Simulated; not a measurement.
# Bilayer T-CdBr2: surface electronic structure, part 2 of 2

How far below the vacuum do the levels of bilayer T-CdBr2 lie, and where along the normal do they sit?

DFT, PBEsol, plane-wave PAW, default files, scalar-relativistic (the session's first sound run).

So far: Starting point; Bands by layer.

## 2. Bands by layer (continued)

Shapes are the site's partial DOS without matrix elements, which overweights lines from ligand s bands. Intensity against emission energy less the core level's binding energy, zero at the valence-band maximum; read off at these points; values in % of the unpolarised maximum:

| emission energy less the core level's binding energy (eV) | Br K-beta valence | Br K-beta valence, E along x | Br K-beta valence, E along y | Br K-beta valence, E along z | Br L3-N1 |
| --- | --- | --- | --- | --- | --- |
| -15.0 | 1.58 | 1.54 | 1.54 | 1.66 | 32.8 |
| -14.0 | 1.91 | 1.84 | 1.84 | 2.03 | 78.0 |
| -13.0 | 2.25 | 2.19 | 2.19 | 2.37 | 90.0 |
| -12.0 | 2.65 | 2.63 | 2.63 | 2.70 | 39.7 |
| -11.0 | 3.25 | 3.26 | 3.26 | 3.22 | 17.8 |
| -10.0 | 4.17 | 4.22 | 4.22 | 4.07 | 9.73 |
| -9.0 | 5.68 | 5.78 | 5.78 | 5.46 | 6.22 |
| -8.0 | 8.25 | 8.46 | 8.46 | 7.83 | 4.74 |
| -7.0 | 12.0 | 12.3 | 12.3 | 11.4 | 5.02 |
| -6.0 | 16.0 | 16.3 | 16.3 | 15.4 | 3.86 |
| -5.0 | 24.0 | 24.5 | 24.5 | 23.1 | 2.80 |
| -4.0 | 41.4 | 42.2 | 42.2 | 39.9 | 3.89 |
| -3.0 | 64.3 | 65.5 | 65.5 | 62.0 | 4.25 |
| -2.0 | 87.3 | 88.5 | 88.5 | 84.9 | 2.25 |
| -1.0 | 100.0 | 98.4 | 98.4 | 103 | 1.56 |
| -0.8 | 99.4 | 97.1 | 97.1 | 104 | 1.44 |
| 0.0 | 80.5 | 77.5 | 77.5 | 86.4 | 1.05 |
| 1.0 | 42.4 | 40.9 | 40.9 | 45.4 | 0.752 |

The spectra weight each projected shell by its atomic cross section (Dirac–Hartree–Slater) and angular factor, for linear light with the analyser at 10° from the polarisation. Broadening, on top of any smearing of the DOS itself: a Gaussian of 0.6 eV and a Lorentzian of 0.05 eV plus 0.08 times the binding energy (full widths), Fermi edge at 77 K. Each atom is damped by exp[−depth/(λ cos θ)], θ = 30° from the normal, λ from the universal curve. Curves are cut 10 eV under the photon energy, above any shell that the free atom's threshold puts out of reach, or at the lower edge of the window: 11.2 eV at 21.2 eV, 15.7 eV at 40.8 eV, 15.7 eV at 1486.7 eV, 15.7 eV at 5414.7 eV and 15.7 eV at 9251.7 eV. A star in tables and legends marks shells that hold the states left over by the projection (0.8 % of the filled ones), a stand-in for orbitals that the files don't project on. Dipole terms alone, which is rough above 3 keV; no background, satellites or final-state effects.

How the area divides among the shells (%):

| shell | 21.2 eV | 40.8 eV | 1486.7 eV | 5414.7 eV | 9251.7 eV |
| --- | --- | --- | --- | --- | --- |
| Br 4s | 0.0 | 1.4 | 14.7 | 38.9 | 54.4 |
| Br 4p | 91.7 | 11.4 | 25.5 | 28.3 | 23.9 |
| Cd 5s | 0.0 | 0.1 | 0.8 | 2.5 | 3.8 |
| Cd 4d | 8.2 | 87.0 | 59.0 | 30.1 | 17.7 |

Regions along c: top from 14.4 to 20.8 Å, middle from 9.9 to 14.4 Å.

States with weight above 0.08 nearest the zero at K of the zone, within the window kept, -3.8 to 6.4 eV (levels that the program groups as degenerate share a row):

| E (eV) | weight, total | weight, top | weight, middle |
| --- | --- | --- | --- |
| -3.63 | 2.00 | 0.62 | 0.77 |
| -2.50 | 1.00 | 0.21 | 0.57 |
| -2.42 | 2.00 | 0.73 | 0.54 |
| -2.25 | 1.00 | 0.27 | 0.47 |
| -2.00 | 2.00 | 0.62 | 0.75 |
| -0.62 | 1.00 | 0.36 | 0.27 |
| -0.50 | 2.00 | 0.53 | 0.94 |
| -0.38 | 1.00 | 0.32 | 0.35 |
| 4.49 | 2.00 | 0.70 | 0.60 |

States with weight above 0.08 nearest the zero at Γ of the zone, within the window kept, -3.8 to 6.4 eV (levels that the program groups as degenerate share a row):

| E (eV) | weight, total | weight, top | weight, middle |
| --- | --- | --- | --- |
| -3.44 | 1.00 | 0.30 | 0.39 |
| -3.05 | 1.00 | 0.38 | 0.25 |
| -1.22 | 1.00 | 0.32 | 0.35 |
| -0.58 | 2.00 | 0.41 | 1.19 |
| -0.47 | 2.00 | 0.58 | 0.84 |
| -0.46 | 1.00 | 0.30 | 0.41 |
| -0.08 | 2.00 | 0.70 | 0.60 |
| 0.00 | 2.00 | 0.53 | 0.94 |
| 3.07 | 1.00 | 0.33 | 0.35 |
| 3.80 | 1.00 | 0.36 | 0.29 |

States with weight above 0.08 nearest the zero at M of the zone, within the window kept, -3.8 to 6.4 eV (levels that the program groups as degenerate share a row):

| E (eV) | weight, total | weight, top | weight, middle |
| --- | --- | --- | --- |
| -3.11 | 1.00 | 0.29 | 0.42 |
| -2.90 | 1.00 | 0.33 | 0.34 |
| -1.67 | 1.00 | 0.34 | 0.33 |
| -1.57 | 1.00 | 0.25 | 0.50 |
| -1.43 | 1.00 | 0.31 | 0.39 |
| -1.40 | 1.00 | 0.28 | 0.45 |
| -0.60 | 1.00 | 0.35 | 0.31 |
| -0.28 | 1.00 | 0.31 | 0.37 |
| -0.12 | 1.00 | 0.30 | 0.40 |
| -0.09 | 1.00 | 0.26 | 0.47 |

The largest force component on a free atom is 0.061 eV/Å, so the geometry isn't quite at rest for these settings.

## 3. With spin–orbit coupling

This step: DFT, PBEsol, plane-wave PAW, default files, with spin-orbit coupling.

Spin–orbit coupling splits and shifts levels of heavy atoms, so the bands are solved again with spinors.

input.yaml

```yaml
crystal:
  lattice:
    - [3.95, 0.0, 0.0]
    - [-1.975, 3.420800345, 0.0]
    - [0.0, 0.0, 24.335]
  atoms:
    - { symbol: Br, position: [0.0, 0.0, 0.688310509] }
    - { symbol: Cd, position: [0.3333333333, 0.6666666667, 0.6244334231] }
    - { symbol: Br, position: [0.6666666667, 0.3333333333, 0.5609501266] }
    - { symbol: Br, position: [0.3333333333, 0.6666666667, 0.4390498734] }
    - { symbol: Cd, position: [0.6666666667, 0.3333333333, 0.3755665769] }
    - { symbol: Br, position: [0.0, 0.0, 0.311689491] }
kpoints:
  mp_grid: { grid: [12, 12, 1] }
  band_path:
    path:
      - [0.3333333333333, 0.3333333333333, 0.0]
      - [0.0, 0.0, 0.0]
      - [0.5, 0.0, 0.0]
      - [0.3333333333333, 0.3333333333333, 0.0]
    npoints: 20
scf:
  occupations: { method: fermi_dirac, width: 0.02 }
  n_extra_bands: 22
hamiltonian:
  xc: pbesol
  pseudopotentials: { kind: paw_fr }
output:
  forces: true
  write_potential: true
  volumetric_format: []
  fatbands: true
magnetization:
  noncollinear: true
  spin_orbit: true
```

Run with:

```
dft run input.yaml --threads 4 --pin off --max-ram 10240MiB --backend cpu --events-out ev --progress --plain --runs-dir out
```

Numbers of over 12 decimals in the logs are rounded to 6 here.

Log:

```text
[...]
non-collinear run that drives no moment, with spin-orbit: no starting moment large enough to seed its density (crystal.atoms[].spin), no starting occupations that ask for one, no magnetisation constraint and no magnetic field, so the semilocal B_xc is pinned to zero
Crystal: 6 atoms, lattice volume = 328.818 Å³
Basis set: ecut = 420 eV, 6537 PW (Γ), exchange–correlation on 54×54×360 points (8 copies of the dense FFT grid, shifted against one another)
Bands: 90, of which v1, the nominal top of the filled ones, is band 68 counted from 1 (67 counted from 0)
Symmetry: 12 space group operations + 12 with time reversal
[...]
k-points: 19 of 144
Projection manifold: j_resolved (fully-relativistic pseudo-atomic orbitals)
[...]
SCF iter   1: F=—  HF=-27326.683028 eV  |F-HF|=—  |Δ(HF+E_count)|=         —  Δρ=1.85e-2  dr2=2.72e0  dr2_m=0.00e0 (ungated)  ethr=3.10e-3  |M|=0.00e0 ∫|m|=0.00e0 μB  |m|>n=0.0e0 m-floor=0.0e0 τ_xc=0.0e0  β_m=0.30  ⟨swp⟩=11.4  Hψ=5031  notcnv=0  defer=98
[...]
spin=Noncollinear: Resta preconditioning applied to the charge; magnetization (m_x, m_y, m_z) channels mix plain (no charge-response kernel on spin).
SCF iter   2: F=—  HF=-27326.036822 eV  |F-HF|=—  |Δ(HF+E_count)|=   6.46e-1  Δρ=1.11e-2  dr2=7.85e-1  dr2_m=0.00e0 (ungated)  ethr=3.10e-3  |M|=0.00e0 ∫|m|=0.00e0 μB  |m|>n=0.0e0 m-floor=0.0e0 τ_xc=0.0e0  β_m=0.47  ⟨swp⟩=2.0  Hψ=1028  notcnv=0  defer=334
[...]
SCF iter   8: F=-27325.812817 eV  HF=-27325.812817 eV  |F-HF|=4.45e-8  |Δ(HF+E_count)|=   9.15e-7  Δρ=4.24e-6  dr2=6.57e-8  dr2_m=0.00e0 (ungated)  ethr=1.47e-10  |M|=0.00e0 ∫|m|=0.00e0 μB  |m|>n=0.0e0 m-floor=0.0e0 τ_xc=0.0e0  ⟨swp⟩=20.8  Hψ=8331  notcnv=0
SCF 1 converged in 8 iterations: F = -27325.812817 eV  dr2 = 6.57e-8
[...]
NSCF: frozen V_eff on 61 k-points
[...]
SCF converged after 8 iterations
Magnetization: |M| = 0.0000 μB,  M = (+0.0000, +0.0000, +0.0000) μB
Absolute magnetization: 0.0000 μB (∫|m|)
  site 0: m = (+0.0000, +0.0000, +0.0000) μB, |m| = 0.0000 μB  (R = 1.14 Å)
  site 1: m = (+0.0000, +0.0000, +0.0000) μB, |m| = 0.0000 μB  (R = 1.14 Å)
  site 2: m = (+0.0000, +0.0000, +0.0000) μB, |m| = 0.0000 μB  (R = 1.14 Å)
  site 3: m = (+0.0000, +0.0000, +0.0000) μB, |m| = 0.0000 μB  (R = 1.14 Å)
  site 4: m = (+0.0000, +0.0000, +0.0000) μB, |m| = 0.0000 μB  (R = 1.14 Å)
  site 5: m = (+0.0000, +0.0000, +0.0000) μB, |m| = 0.0000 μB  (R = 1.14 Å)
Free energy (F): -27325.812817 eV
[...]
Internal energy: -27325.812817 eV  (E = F + TS)
E sigma→0 (E₀):  -27325.812817 eV
Fermi energy:    0.412629 eV
[...]
--- Forces (eV/Å), atoms counted from 1 ---
  atom   1  Br    -0.00000000    -0.00000000     0.06196627
  atom   2  Cd    -0.00000000    -0.00000000     0.04902209
  atom   3  Br     0.00000000     0.00000000     0.00927627
  atom   4  Br     0.00000000    -0.00000000    -0.00927627
  atom   5  Cd     0.00000000     0.00000000    -0.04902209
  atom   6  Br     0.00000000     0.00000000    -0.06196627
  max |Σ_I F_I| component: 1.39e-17 eV/Å
--- Band table (eV; the first three rows and the last of 19) ---
  k-point 0: bands = [... 64 lower, -1.1285, -1.1285, -1.0467, -1.0467, 1.8688, 1.8688, 2.6013, 2.6013, ... 18 higher]
  k-point 1: bands = [... 64 lower, -1.2242, -1.2242, -1.1392, -1.1392, 2.1460, 2.1460, 2.7610, 2.7610, ... 18 higher]
  k-point 2: bands = [... 64 lower, -1.2818, -1.2818, -1.1767, -1.1767, 2.7048, 2.7048, 3.0414, 3.0414, ... 18 higher]
  k-point 18: bands = [... 64 lower, -1.6500, -1.6500, -1.5730, -1.5730, 3.2773, 3.2773, 3.2794, 3.2794, ... 18 higher]
```

Wall time 2.4 min (4 threads of Intel Xeon Platinum 8488C (Sapphire Rapids), shared host); peak memory 2.6 GiB.

This step gave:

| Item | Value |
| --- | --- |
| free energy | -27325.8128 eV |
| Fermi energy | 0.4126 eV |
| gap on the k-mesh | 2.916 eV |
| gap on the path | 2.916 eV |
| least direct gap on the path | 2.916 eV |
| valence top on path | 0 eV |
| ionisation potential, upper face | 6.976 eV |
| upper vacuum level less the lowest empty level (Kohn–Sham affinity) | 4.060 eV |
| ionisation potential, lower face | 6.976 eV |

Electronic bands along the path, in eV, zero at the valence-band maximum; v1 is the highest filled band, c1 the lowest empty one:

| point | v4 | v3 | v2 | v1 | c1 | c2 |
| --- | --- | --- | --- | --- | --- | --- |
| K | -0.60 | -0.60 | -0.53 | -0.53 | 4.32 | 4.32 |
| halfway | -0.50 | -0.50 | -0.17 | -0.17 | 4.23 | 4.23 |
| Γ | -0.08 | -0.08 | 0.00 | 0.00 | 2.92 | 2.92 |
| halfway | -0.27 | -0.27 | -0.12 | -0.12 | 4.07 | 4.07 |
| M | -0.38 | -0.38 | -0.10 | -0.10 | 3.41 | 3.41 |
| halfway | -0.47 | -0.47 | -0.29 | -0.29 | 3.88 | 3.88 |
| K | -0.60 | -0.60 | -0.53 | -0.53 | 4.32 | 4.32 |

Side by side:

| quantity | this run | base run | difference |
| --- | --- | --- | --- |
| ionisation potential, upper face (eV) | 6.9757 | 7.1394 | -0.164 |
| upper vacuum level less the lowest empty level (Kohn–Sham affinity) (eV) | 4.0601 | 4.0682 | -0.00810 |
| gap on the k-mesh (eV) | 2.9156 | 3.0712 | -0.156 |

The two runs differ clearly in the gap on the k-mesh: 2.92 eV against 3.07 eV.

## 4. Outcome

* ionisation potential: 7.14 eV
* electron affinity (Kohn–Sham): 4.07 eV

What this shows: The valence top of bilayer T-CdBr2 lies 7.14 eV below the vacuum and the lowest empty level 4.07 eV without spin–orbit coupling (6.98 and 4.06 eV with it). The gap on the path is nearly direct (the least direct gap, at Γ, is within 0.03 eV); with spin–orbit coupling it is direct at Γ, 2.92 eV. At 21.2 eV the valence spectrum has its highest listed peaks within 10.8 eV at 0.4 eV (Br 4p), 1.4 eV (Br 4p) and 3.4 eV (Br 4p). At 1486.7 eV the valence spectrum has its highest listed peaks within 13 eV at 0.4 eV (Br 4p) and 6.7 eV (Cd 4d). The shell named is the one with most of the intensity, cross sections included, not always the one with most states there. In the main run, from 1486.7 eV towards hard X-rays the Br 4s share grows by 40 points, as its cross section falls more slowly with photon energy than those of the shells it gains on. With spin-orbit coupling on, the ionisation potential moves from 7.14 to 6.98 eV. The in-plane lattice is the parent's, not this functional's own, and band edges are sensitive to such strain. Semilocal functionals put filled localised shells such as Cd 4d too near the top of the filled states. The affinity uses the Kohn–Sham gap, which is too small, so the true affinity is lower and the true ionisation potential usually higher.

[Logs are printed without paths, hosts, clocks, repeated set-up lines and the standing remarks that a program may print on its own settings, such as how far it seeks lower states.]

[Hosts, paths, dates, database ids (printed as entryN), source tags and the programs' standing remarks are cut or masked in the printed files.]

[Maps of the electrostatic potential energy from the program leave out the sawtooth potential of an applied field or a dipole correction, so their vacuum need not be flat; work functions include it.]
